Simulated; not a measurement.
# Te2Mo (layers cut from the bulk crystal): band edges against the vacuum level

How far do hybrids and GW move each band edge of Te2Mo (layers cut from the bulk crystal) on an absolute scale?

Calculated with an electronic-structure code; density functionals and G0W0, plane waves, PAW, Coulomb interaction cut off across the vacuum.

This is a report of a sequence of runs, with most program output left out.

**1. The structure**

The cell holds 12 atoms: 8 Te and 4 Mo. Its edges and angles: a = 3.436 Å, b = 3.436 Å, c = 70.500 Å, α = 90.0°, β = 90.0°, γ = 120.0°. It derives from Te2Mo. Regions: layer 1, 3 atoms (2 Te and 1 Mo); layer 2, 3 atoms (2 Te and 1 Mo); layer 3, 3 atoms (2 Te and 1 Mo); layer 4, 3 atoms (2 Te and 1 Mo). Vacuum lies along c.

As a file:

```cif
data_structure
_symmetry_space_group_name_H-M 'P 1'
_symmetry_Int_Tables_number 1
_cell_length_a 3.4365
_cell_length_b 3.4365
_cell_length_c 70.5000
_cell_angle_alpha 90.000
_cell_angle_beta 90.000
_cell_angle_gamma 120.000
_cell_volume 721.02
loop_
_atom_site_label
_atom_site_type_symbol
_atom_site_fract_x
_atom_site_fract_y
_atom_site_fract_z
_atom_site_occupancy
Te1 Te 0.33333 0.66667 0.33239 1
Mo2 Mo 0.66667 0.33333 0.35813 1
Te3 Te 0.33333 0.66667 0.38394 1
Te4 Te 0.66667 0.33333 0.42701 1
Mo5 Mo 0.33333 0.66667 0.45275 1
Te6 Te 0.66667 0.33333 0.47849 1
Te7 Te 0.33333 0.66667 0.52151 1
Mo8 Mo 0.66667 0.33333 0.54725 1
Te9 Te 0.33333 0.66667 0.57299 1
Te10 Te 0.66667 0.33333 0.61606 1
Mo11 Mo 0.33333 0.66667 0.64187 1
Te12 Te 0.66667 0.33333 0.66761 1
```

The structure was relaxed with PBEsol-D3(BJ). In the band run's own cell and settings the largest force is 0.12 eV/Å. The runs that relaxed it are not among those shown. Spin-orbit coupling is left out unless a step names it. The default PAW set here is soft_2. Its files were made with PBE. The Coulomb interaction is cut off across the vacuum.

**2. PBEsol, 6×6×1 mesh**

The cheap functional maps the bands first; the places of the edges decide which points the dearer methods must see.

This step: DFT, PBEsol, plane waves, PAW.

Input file input.yaml:

```yaml
crystal:
  lattice:
    - [3.4364759577, 0.0, 0.0]
    - [-1.7182379789, 2.9760754789, 0.0]
    - [0.0, 0.0, 70.5]
  atoms:
    - { symbol: Te, position: [0.3333333333, 0.6666666667, 0.3323886752] }
    - { symbol: Mo, position: [0.6666666667, 0.3333333333, 0.3581347587] }
    - { symbol: Te, position: [0.3333333333, 0.6666666667, 0.3839389242] }
    - { symbol: Te, position: [0.6666666667, 0.3333333333, 0.4270085572] }
    - { symbol: Mo, position: [0.3333333333, 0.6666666667, 0.4527494713] }
    - { symbol: Te, position: [0.6666666667, 0.3333333333, 0.4784922028] }
    - { symbol: Te, position: [0.3333333333, 0.6666666667, 0.5215077972] }
    - { symbol: Mo, position: [0.6666666667, 0.3333333333, 0.5472505287] }
    - { symbol: Te, position: [0.3333333333, 0.6666666667, 0.5729914428] }
    - { symbol: Te, position: [0.6666666667, 0.3333333333, 0.6160610758] }
    - { symbol: Mo, position: [0.3333333333, 0.6666666667, 0.6418652413] }
    - { symbol: Te, position: [0.6666666667, 0.3333333333, 0.6676113248] }
  periodic: [true, true, false]
kpoints:
  mp_grid: { grid: [6, 6, 1] }
  band_path:
    path:
      - [0, 0, 0]
      - [0.5, 0, 0]
      - [0.3333333333333, 0.3333333333333, 0]
      - [0, 0, 0]
    npoints: 6
hamiltonian:
  xc: pbesol
scf:
  occupations: { method: fermi_dirac, width: 0.02 }
  n_extra_bands: 8
output:
  eigenvalues: true
  forces: true
  stress: true
```

On the command line:

```
$ dft run input.yaml --threads 32 --pin off --max-ram 129024MiB --backend cuda --events-out ev --progress --plain --runs-dir out --devices 1 --max-vram 157GiB  # rebuilt from the run's record
```

Elapsed: 2 s, on 1 × NVIDIA GB200 with 32 threads of Arm Neoverse V2, shared host; peak memory 1.3 GiB.

Numbers from this step:

| Item | Value |
| --- | --- |
| filled bands | 92 |
| gap | 0.5515 eV |
| valence top at | k = (0.083, 0.000, 0.000) |
| conduction bottom at | k = (0.222, 0.222, 0.000) |
| least direct gap | 0.9937 eV |
| cell height | 70.5 Å |
| thickness between outer atoms | 23.63 Å |
| ionisation potential (top face) | 4.530 eV |
| electron affinity (top face) | 3.978 eV |

The gap is indirect, with the least direct gap 0.44 eV higher.

**3. r2SCAN, 6×6×1 mesh**

r2SCAN sits between gradient functionals and hybrids in what it does to gaps, at little more than semilocal cost.

This step: DFT, r2SCAN, plane waves, PAW.

input.yaml: that of step 2 with these lines changed.

```diff
@@ -23,11 +23,12 @@
     path:
-      - [0, 0, 0]
-      - [0.5, 0, 0]
-      - [0.3333333333333, 0.3333333333333, 0]
-      - [0, 0, 0]
-    npoints: 6
+      - [0.0, 0.0, 0.0]
+      - [0.5, 0.0, 0.0]
+      - [0.3333333333, 0.3333333333, 0.0]
+      - [0.0833333333, 0.0, 0.0]
+      - [0.2222222222, 0.2222222222, 0.0]
+    npoints: 1
 hamiltonian:
-  xc: pbesol
+  xc: r2scan
 scf:
-  occupations: { method: fermi_dirac, width: 0.02 }
+  occupations: { method: fixed }
   n_extra_bands: 8
```

Run time: 2.4 s. Hardware: 1 × NVIDIA GB200 with 32 threads; peak memory 2.2 GiB.

This step gave:

```
gap                             : 0.7266 eV
valence top at                  : Γ
conduction bottom at            : k = (0.222, 0.222, 0.000)
least direct gap                : 1.125 eV
cell height                     : 70.5 Å
thickness between outer atoms   : 23.63 Å
ionisation potential (top face) : 4.646 eV
electron affinity (top face)    : 3.920 eV
```

The gap stands +0.18 eV against PBEsol.

**4. HSE06, 6×6×1 mesh**

HSE06 mixes in a quarter of exact exchange at short range. Exchange couples all pairs of k points, which makes a full band path dear, so levels are read on the mesh and at chosen points.

This step: DFT, HSE06, plane waves, PAW.

input.yaml: that of step 3 with these lines changed.

```diff
@@ -30,3 +30,3 @@
 hamiltonian:
-  xc: r2scan
+  xc: hse06
 scf:
@@ -36,3 +36 @@
   eigenvalues: true
-  forces: true
-  stress: true
```

Run time: 22 s. Hardware: 1 × NVIDIA GB200 with 32 threads; peak memory 5.4 GiB.

This step gave:

```
gap                             : 0.9747 eV
valence top at                  : Γ
conduction bottom at            : k = (0.222, 0.222, 0.000)
least direct gap                : 1.407 eV
ionisation potential (top face) : 4.800 eV
electron affinity (top face)    : 3.826 eV
```

The gap stands +0.42 eV against PBEsol.

**5. G0W0@PBEsol, 759 bands, 9×9×1 mesh**

Now the one-shot GW correction: screening in the RPA, then the self-energy of the levels asked for.

This step: G0W0 on PBEsol, plane waves, PAW.

input.yaml: that of step 4 with these lines changed.

```diff
@@ -20,17 +20,12 @@
 kpoints:
-  mp_grid: { grid: [6, 6, 1] }
-  band_path:
-    path:
-      - [0.0, 0.0, 0.0]
-      - [0.5, 0.0, 0.0]
-      - [0.3333333333, 0.3333333333, 0.0]
-      - [0.0833333333, 0.0, 0.0]
-      - [0.2222222222, 0.2222222222, 0.0]
-    npoints: 1
+  mp_grid: { grid: [9, 9, 1] }
 hamiltonian:
-  xc: hse06
+  xc: pbesol
 scf:
   occupations: { method: fixed }
-  n_extra_bands: 8
-output:
-  eigenvalues: true
+gw:
+  n_empty_bands: 667
+  ecut_chi: 55
+  qp_bands: [v2, c2]
+  qp_kpoints: band_edges
+  screening: { model: contour_deformation }
```

Elapsed: 77 s, on 1 × NVIDIA GB200 with 32 threads; peak memory 5.4 GiB.

This step gave:

* bands summed: 759
* plane waves in the screening matrix: 649
* G0W0 gap on the mesh: 0.8739 eV
* k of the valence top: 0, 0, 0
* k of the conduction bottom: 0.2222, 0.2222, 0
* starting gap on the mesh: 0.5980 eV
* least direct G0W0 gap on the computed points: 1.146 eV

The gap on the mesh goes from 0.60 eV to 0.87 eV, a correction of +0.28 eV. Between the two edge states, bare exchange in place of the xc potential would open the gap by 4.08 eV, and correlation takes back 3.80 eV. The start differs from the 0.55 eV found before because this mesh misses an edge.

**6. G0W0@PBEsol, 1729 bands, 9×9×1 mesh**

Bands and screening cutoff are moved together, since each hides the error of the other.

input.yaml: that of step 5 with these lines changed.

```diff
@@ -25,5 +25,6 @@
   occupations: { method: fixed }
+  convergence: { dr2_threshold: 1.0e-10 }
 gw:
-  n_empty_bands: 667
-  ecut_chi: 55
+  n_empty_bands: 1637
+  ecut_chi: 100.0
   qp_bands: [v2, c2]
```

It took 4.5 min on 1 × NVIDIA GB200 with 32 threads; peak memory 13 GiB.

This step gave:

```yaml
bands_summed: 1729
plane_waves_in_the_screening_matrix: 1621
g0w0_gap_on_the_mesh: 0.9488 eV
k_of_the_valence_top: 0, 0, 0
k_of_the_conduction_bottom: 0.2222, 0.2222, 0
starting_gap_on_the_mesh: 0.5980 eV
least_direct_g0w0_gap_on_the_computed_points: 1.196 eV
```

Against the run with 9×9×1 mesh, 667 empty bands, screening to 55 eV, the gap moves by +0.07 eV.

**7. Edges on one scale**

Energies in eV below the vacuum level of the top face. Times are wall times on 1 × NVIDIA GB200 with 32 threads of Arm Neoverse V2, shared host, good to a factor of about two.

| level | mesh | ionisation potential | electron affinity | difference | time |
| --- | --- | --- | --- | --- | --- |
| PBEsol | 6×6×1 | 4.53 | 3.98 | 0.55 | 2 s |
| r2SCAN | 6×6×1 | 4.65 | 3.92 | 0.73 | 2.4 s |
| HSE06 | 6×6×1 | 4.80 | 3.83 | 0.97 | 22 s |
| G0W0@PBEsol, 759 bands | 9×9×1 | 4.23 | 3.35 | 0.87 | 77 s |
| G0W0@PBEsol, 1729 bands | 9×9×1 | 4.55 | 3.60 | 0.95 | 4.5 min |

**8. Results**

* PBEsol: IP 4.53 eV, EA 3.98 eV
* r2SCAN: IP 4.65 eV, EA 3.92 eV
* HSE06: IP 4.80 eV, EA 3.83 eV
* G0W0@PBEsol, 1729 bands (short of the band limit): IP 4.55 eV, EA 3.60 eV
* estimated G0W0 limit: IP 4.80 eV, EA 3.80 eV
* known limits: not at the basis limit; coarse mesh for a sheet; no spin-orbit coupling

What this shows: From 759 to 1729 bands the ionisation potential grows by +0.32 eV while the gap changes by +0.07 eV. A line in one over the bands estimates limits of 4.80 eV and 3.80 eV. The 9×9×1 mesh misses a band edge: over a band path and the mesh of a run apart the PBEsol gap is 0.55 eV, so the G0W0 gap over the zone may lie about 0.05 eV below its value on the mesh. Absolute G0W0 levels, the valence edge above all, usually converge more slowly with bands than the gap, and all values hold for this one mesh. The mesh in the plane is coarse for a sheet; gap and any exciton binding can still move on denser ones. The many-body steps are scalar-relativistic: spin-orbit coupling is not in them.

[Paths, hosts, dates, memory and timing lines, banners, echoed tables and standing remarks are left out of the program output.]

[Logs are printed without paths, hosts, clocks, repeated set-up lines and the standing remarks that a program may print on its own settings, such as how far it seeks lower states.]

[Runs of the session that timed out or met a known fault of the program may be left out.]

[Cells called generated may have been cut or substituted from an entry of the Crystallography Open Database or the Materials Project.]

[Hosts, paths, dates, database ids (printed as entryN), source tags and the programs' standing remarks are cut or masked in the printed files.]
